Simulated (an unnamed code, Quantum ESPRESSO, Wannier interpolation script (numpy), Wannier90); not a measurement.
# FeNi: intrinsic Hall effects, part 3 of 3

How large a transverse current does the Berry curvature of FeNi drive, and how does it follow the filling?

Quantum ESPRESSO and Wannier90; PBE, plane waves, spinors with spin–orbit coupling; Wannier interpolation.

So far. Step 2 (The state with spin–orbit coupling): The run ends ferromagnetic, in the typed pattern.

**9. Berry-phase sums**

Level of this step: Wannier interpolation of PBE plane-wave DFT on spinors with spin-orbit coupling, PseudoDojo norm-conserving fully relativistic potentials; rigid bands, intrinsic parts; majority spin along the axis (Wannier interpolation script (numpy)).

Now the model is summed over the zone. Several meshes show the convergence; the finer ones use the symmetry of the state to skip equivalent points.

A script takes Wannier90's subspace and gauge as they are, with no iterations of its own, and reads the exact spin matrices. Pairs of states closer than 0.02 eV are damped in the spin and orbital sums (the key broadening serves the optics alone). Meshes are rounded to multiples of the Wannier mesh, and the results are averaged over the point group, which imposes its zeros and equalities. The key l_leaves_out drops the listed p shells from the orbital operator. Vectors are given as (σ_yz, σ_zx, σ_xy). The axis is that of the majority spin, which the programs print as a positive magnetization (up less down electrons); the magnetic moment of electrons points against their spin, so papers that count along it give the other sign.

Contents of berry.in:

```
seed = w
model = wannier90
reduce_mesh = true
fermi_energy = 18.00553
temperature = 300
threads = 4
electrons = 18
moments = 2.784 0.000 0.000  0.711 -0.000 -0.000
meshes = 25 25 20  55 55 44  80 80 64
outer_window = 9.05 69.92
frozen_window = 9.05 21.01
l_leaves_out = 2 5  # p shells of the metals
broadening = 0.1
plane = -0.0 -0.5 -0.5  0 1 0  0 0 1
plane_points = 61
node_window = 0.2
node_mesh = 14
```

On the command line:

```sh
$ python berry.py berry.in
```

The program printed:

```text
Wannier interpolation of Berry-phase quantities

 bands 74, functions 36, k-points 100 (5 5 4), neighbours 6
 states in the outer window: 64 to 72; frozen: 20 to 24
 subspace: Omega_I = 18.6465 A^2 [...]; least singular value of the projections 2.65e-01; [...]; share on the trial orbitals 0.9796
 total spread 34.3238 A^2
   n      centre (A)                     spread (A^2)
   1    0.0000    0.0000    0.0000     1.6180
   2    0.0000    0.0000    0.0000     1.6180
   3    0.0000    0.0000    0.0000     1.5608
   4    0.0000    0.0000    0.0000     1.5608
   5    0.0000    0.0000    0.0000     1.5332
   6    0.0000    0.0000    0.0000     1.5332
[...]
sums are averaged over 8 operations of the point group (4 with time reversal)
 Fermi level of the model for 18 electrons at 300 K: 18.0695 eV (+64 meV from the typed one)
 model ready after 23 s

 anomalous Hall conductivity at the Fermi level (S/cm)
   mesh            T = 0: yz          zx          xy    |  T: yz          zx          xy       seconds   points summed
   25   25   20       -256.9         0.0         0.0  |      -236.9         0.0         0.0      19.7     12500
   55   55   44       -261.5         0.0         0.0  |      -292.7         0.0         0.0      33.0     21600
   80   80   64      -5689.7         0.0         0.0  |      -543.2         0.0         0.0     110.5     72900
 mesh 25 25 20: spin Hall z:xy x:yz y:zx     146.6      62.0     243.3; orbital    1584.8    1675.7    1474.7; Nernst   0.198   0.000   0.000
 mesh 55 55 44: spin Hall z:xy x:yz y:zx      43.1      63.6     148.5; orbital    1578.0    1692.6    1464.3; Nernst  -0.082   0.000   0.000
 mesh 80 80 64: spin Hall z:xy x:yz y:zx      33.5      65.6     155.0; orbital    1593.1    1690.6    1473.1; Nernst  -0.291   0.000   0.000
 largest part removed by the averaging on the shifted mesh 25 25 20 (noise of model and mesh): ahc 22, shc 21, ohc 2

 at the Fermi level, T = 300 K: states below 18.000, density of states 1.313 /eV a cell
 anomalous Nernst conductivity yz zx xy (A/(m K)):    -0.291     0.000     0.000
 plasma energies xx yy zz (eV):    6.637    6.656    6.174
 spin moment of the model (muB):    3.359    0.000    0.000
 orbital moment about the atoms (muB):   0.1052   0.0000   0.0000
 spin Hall conductivity ((hbar/e) S/cm); rows current, columns field
   x         0.0        0.0        0.0
             0.0        0.0       65.6
             0.0      -60.3        0.0
   y         0.0        0.0     -347.2
             0.0        0.0        0.0
           155.0        0.0        0.0
   z         0.0       33.5        0.0
           -65.7        0.0        0.0
             0.0        0.0        0.0
 orbital (atom-centred) Hall conductivity ((hbar/e) S/cm); rows current, columns field
   x         0.0        0.0        0.0
             0.0        0.0     1690.6
             0.0    -1465.6        0.0
   y         0.0        0.0    -1621.7
             0.0        0.0        0.0
          1473.1        0.0        0.0
   z         0.0     1593.1        0.0
         -1603.4        0.0        0.0
             0.0        0.0        0.0
[...]
curvature map on 61 x 61 points: largest |Omega| x y z (A^2)      461.3        0.0        0.0

 touching points of neighbouring bands within 0.2 eV: 7 found (13 s; the search isn't exhaustive)
    k (fractional)              lower band  E-EF (eV)  Chern number
  -0.5000  -0.1349   0.0218       17      -0.037 line or unresolved
   0.4388   0.1576   0.0000       17       0.071       +1
   0.3801  -0.2980   0.1965       17       0.111 line or unresolved
  -0.3801   0.2980   0.1965       17       0.111 line or unresolved
  -0.3801  -0.2980   0.1965       17       0.111 line or unresolved
   0.3801   0.2980  -0.1965       17       0.111 line or unresolved
   0.3801   0.2980   0.1965       17       0.111 line or unresolved

 done after 211 s
```

The job ended after 3.5 min (4 threads of Arm Neoverse N1, shared host; peak memory 0.45 GiB; 13 min of CPU time).

Counting electrons on the dense mesh moves the Fermi energy by +64 meV from the typed one; the mesh and smearing of the self-consistent run and the miss of the model all enter. All sums of the script use the moved value.

The model follows the run's bands within 1.5 eV of the Fermi energy to 19 meV r.m.s. and 247 meV at worst, inside the 50 and 400 meV that were set as limits.

On the meshes from coarse to fine the Hall conductivity along the spin axis at 300 K reads -237, -293 and -543 S/cm. The last step changes it by about 46 %, so the sum is not converged.

On the meshes from coarse to fine the spin Hall component x:yz at 300 K reads 62, 64 and 66 (hbar/e) S/cm. The last step changes it by about 3 %, in the same direction as the step before and not much less, so it is still drifting.

T = 300 K, mesh [80, 80, 64]. Anomalous Hall conductivity, yz against shift of the Fermi energy, zero at the neutral filling:

shift of the Fermi energy (eV), anomalous Hall conductivity, yz (S/cm) and a bar from the least value:
```
    -1.50        798 ##############################
    -1.35        -44 ################
    -1.20       -831 ###
    -1.05       -810 ####
    -0.95      -1022 
    -0.80       -212 #############
    -0.65       -273 ############
    -0.50        -82 ################
    -0.35       -378 ###########
    -0.20       -325 ###########
    -0.05       -413 ##########
     0.00       -543 ########
     0.05       -375 ###########
     0.20       -202 ##############
     0.35       -298 ############
     0.50       -609 #######
     0.65       -312 ############
     0.80       -428 ##########
     0.95       -445 ##########
     1.05        -15 #################
     1.20        391 #######################
     1.35        139 ###################
     1.50        559 ##########################
```

T = 300 K, mesh [80, 80, 64]. The spin Hall conductivity, x:yz by shift of the Fermi energy, zero at the neutral filling:

shift of the Fermi energy (eV), spin Hall conductivity, x:yz ((hbar/e) S/cm) and a bar from the least value:
```
    -1.50        122 ######
    -1.40        138 #######
    -1.35        176 ########
    -1.25        378 #############
    -1.20        590 ###################
    -1.10       1009 ##############################
    -1.00        941 ############################
    -0.95        946 ############################
    -0.85       1011 ##############################
    -0.75        811 #########################
    -0.70        660 #####################
    -0.60        452 ###############
    -0.55        395 ##############
    -0.45        317 ############
    -0.35        212 #########
    -0.30        160 #######
    -0.20        106 ######
    -0.10         82 #####
    -0.05         74 #####
     0.00         66 #####
     0.05         58 #####
     0.10         52 ####
     0.20         49 ####
     0.30         40 ####
     0.35         36 ####
     0.45        -68 #
     0.55        -92 #
     0.60        -25 ##
     0.70         30 ####
     0.75         13 ###
     0.85       -115 
     0.95        -69 #
     1.00        -12 ###
     1.10        134 #######
     1.20        222 #########
     1.25        237 #########
     1.35        140 #######
     1.40         81 #####
     1.50        300 ###########
```

Sign(Ω) log10(1 + |Ω|/Å²), Ω along x of the filled states over k along [0.0, 1.0, 0.0] and k along [0.0, 0.0, 1.0].

Ten even steps from '0' (-0.15) to '9' (0.80), each cell a mean:
```
543211111110000000011111112345
943221111110000000011111122349
432211111111000000111111112234
322111111111111111111111111223
221111111111112211111111111122
221111111112332233211111111122
111111122222356653222221111111
111111122223233332322221111111
111111122232122221232221111111
111111122321122221123221111111
111111122311122221113221111111
111111122311122221113221111111
111111122321122221123221111111
111111122232122221232221111111
111111122223233332322221111111
111111122222356653222221111111
221111111112332233211111111122
221111111111112211111111111122
322111111111111111111111111223
432211111111000000111111112234
943221111110000000011111122349
543211111110000000011111112345
```
Columns: k along [0.0, 1.0, 0.0] from -0.5 to 0.5; rows upwards: k along [0.0, 0.0, 1.0] from -0.5 to 0.5.

Touching points found near the Fermi energy:

| k1 | k2 | k3 | lower band of the model | E - EF (eV) | Chern number (0: line or unresolved) |
| --- | --- | --- | --- | --- | --- |
| -0.5 | -0.1349 | 0.0218 | 17 | -0.037 | 0 |
| 0.4388 | 0.1576 | 0 | 17 | 0.071 | 1 |
| 0.3801 | -0.298 | 0.1965 | 17 | 0.111 | 0 |
| -0.3801 | 0.298 | 0.1965 | 17 | 0.111 | 0 |
| -0.3801 | -0.298 | 0.1965 | 17 | 0.111 | 0 |
| 0.3801 | 0.298 | -0.1965 | 17 | 0.111 | 0 |
| 0.3801 | 0.298 | 0.1965 | 17 | 0.111 | 0 |

**10. Spin Hall conductivity by postw90**

postw90 gives one component by its own formula, as a check of size and sign.

Contents of w.win:

```
(the same file with)
berry = true
berry_task = shc
shc_method = qiao
berry_kmesh = 25 25 20
shc_alpha = 3
shc_beta = 1
shc_gamma = 2
kubo_adpt_smr = false
kubo_smr_fixed_en_width = 0.05
fermi_energy_min = 17.0055
fermi_energy_max = 19.0055
fermi_energy_step = 0.1
```

On the command line:

```sh
$ OMP_NUM_THREADS=1 mpirun -n 4 postw90.x w > shc.out
```

The program printed:

```text
[excerpt: banners, tables of k-points and intermediate centres left out]
                                    SYSTEM
                                    ------
                              Lattice Vectors (Ang)
                    a_1     2.533000   0.000000   0.000000
                    a_2     0.000000   2.533000   0.000000
                    a_3     0.000000   0.000000   3.582000
                   Unit Cell Volume:      22.98243  (Ang^3)
                        Reciprocal-Space Vectors (Ang^-1)
                    b_1     2.480531   0.000000   0.000000
                    b_2     0.000000   2.480531   0.000000
                    b_3     0.000000   0.000000   1.754100
 *----------------------------------------------------------------------------*
 |   Site       Fractional Coordinate          Cartesian Coordinate (Ang)     |
 +----------------------------------------------------------------------------+
 | fe   1   0.00000   0.00000   0.00000   |    0.00000   0.00000   0.00000    |
 | ni   1   0.50000   0.50000   0.50000   |    1.26650   1.26650   1.79100    |
 *----------------------------------------------------------------------------*
 *-------------------------------- POSTW90 -----------------------------------*
 |  Number of Wannier Functions               :                36             |
 |  Number of electrons per state             :                 1             |
 |  Scissor shift applied to conduction bands :             0.000             |
 |  Number of valence bands                   :       not defined             |
 |  Fermi energy     :      21 steps from   17.006 to   19.006 eV             |
 |  Output verbosity (1=low, 5=high)          :                 1             |
 |  Timing Level (1=low, 5=high)              :                 1             |
[... cut ...]
 +----------------------------------------------------------------------------+
 | Completeness relation is fully satisfied [Eq. (B1), PRB 56, 12847 (1997)]  |
 +----------------------------------------------------------------------------+
 |                  b_k Vectors (Ang^-1) and Weights (Ang^2)                  |
 |                  ----------------------------------------                  |
 |            No.         b_k(x)      b_k(y)      b_k(z)        w_b           |
 |            ---        --------------------------------     --------        |
 +----------------------------------------------------------------------------+
 |                           b_k Directions (Ang^-1)                          |
 |                           -----------------------                          |
 |            No.           x           y           z                         |
 |            ---        --------------------------------                     |
 +----------------------------------------------------------------------------+
 Reading restart information from file w.chk :
 written on   at 19:22:41 ... done
 Reading overlaps from w.mmn in get_AA_R
 Reading spin matrices from w.spn in get_SS_R : Created
 Reading spin matrices from w.spn in get_SHC_R : Created
 Reading overlaps from w.mmn in get_SHC_R
 Properties calculated in module  b e r r y
   * Spin Hall Conductivity
     Qiao's SHC (Phys.Rev.B 98.214402)
     Fermi energy scan
 Calculation started
 Interpolation grid: 25 25 20
 Using fixed smearing
       fixed smearing width    0.050 eV
 Output data files related to Spin Hall conductivity:
   * w-shc-fermiscan.dat
 All done: postw90 exiting
```

Hardware: 4 MPI ranks.

The component asked for, y:zx, has its spin off the axis of the moments.

T = 0 K, mesh [25, 25, 20]. Table of spin Hall conductivity, y:zx by shift of the Fermi energy, zero at the Fermi energy typed for the model:

```
shift of the Fermi energy (eV)  spin Hall conductivity, y:zx ((hbar/e) S/cm)
                        -1.000                                           412
                        -0.900                                           704
                        -0.800                                          1907
                        -0.700                                           919
                        -0.600                                          1707
                        -0.500                                           386
                        -0.400                                           147
                        -0.300                                           294
                        -0.200                                            96
                        -0.100                                           149
                         0.000                                          56.4
                         0.100                                          69.7
                         0.200                                           263
                         0.300                                           282
                         0.400                                           386
                         0.500                                           142
                         0.600                                           505
                         0.700                                           854
                         0.800                                          2101
                         0.900                                          1292
                         1.000                                           623
```

The scan is centred on the Fermi energy typed for the model. At zero temperature and on this coarse mesh it is a rough check: at zero shift it gives 56.4, and the dense sum at 300 K gave 155 for this component, at a Fermi energy moved by +64 meV. The two also damp close pairs of states differently (0.05 and 0.02 eV), which matters where spin–orbit splittings are that small.

**11. Summary of results**

| Quantity | Value |
| --- | --- |
| state | ferromagnetic |
| anomalous Hall conductivity at 300 K (yz, zx, xy) | -543, 0, 0 S/cm |
| anomalous Nernst conductivity at 300 K | -0.29, 0, 0 A/(m K), in doubt |
| spin Hall conductivity x:yz (spin:current,field) at 300 K | 66 (hbar/e) S/cm |
| Wannier functions | 36, miss along the path 19 meV r.m.s. near the Fermi energy |

What this shows: At 300 K the intrinsic Hall conductivity along the spin axis is -543 S/cm (in doubt, see below). The spin Hall conductivity x:yz is 66 (hbar/e) S/cm, a small value. Within ±1.0 eV this spin Hall component is largest in size, about 1017, with the Fermi energy shifted by -0.90 eV, and it changes sign in that range; away from zero shift the mesh wasn't checked. In doubt: the Hall value (not converged in the mesh) and the Nernst value (not converged in the mesh). A shift of the Fermi energy by ±0.1 eV moves the largest component between -543 and -276 S/cm, so doping, disorder or another functional can change it much. The curvature is concentrated in small spots (up to 461 Å² on the map), which is why the sums need dense meshes. The search found 1 touching points with a Chern number within 0.2 eV of the Fermi energy; their charges sum to +1, so the list is not whole. In the results only the spin Hall component with the spin along the moments is given; where spin–orbit splittings are small, it also hangs on the damping of close pairs (0.02 eV here). Only the intrinsic part is computed; wherever there are carriers, scattering adds side-jump and skew parts of either sign. The typed magnetic state was kept; it was not shown to be the lowest, and a real sample may order otherwise.

[Logs and program files are shortened in this print: banners, set-up blocks, solver, clock and traceback lines can be left out without a mark of their own.]

[Logs are printed without paths, hosts, clocks, repeated set-up lines and the standing remarks that a program may print on its own settings, such as how far it seeks lower states.]

[Hosts, paths, dates, database ids (printed as entryN), source tags and the programs' standing remarks are cut or masked in the printed files.]

[Where a cell is said to come from a database of computed structures, the database is the Materials Project.]

[Lattice constants of own cells that a recipe calls measured were typed without a cited source.]

[This study's Quantum ESPRESSO runs used version 7.5.]
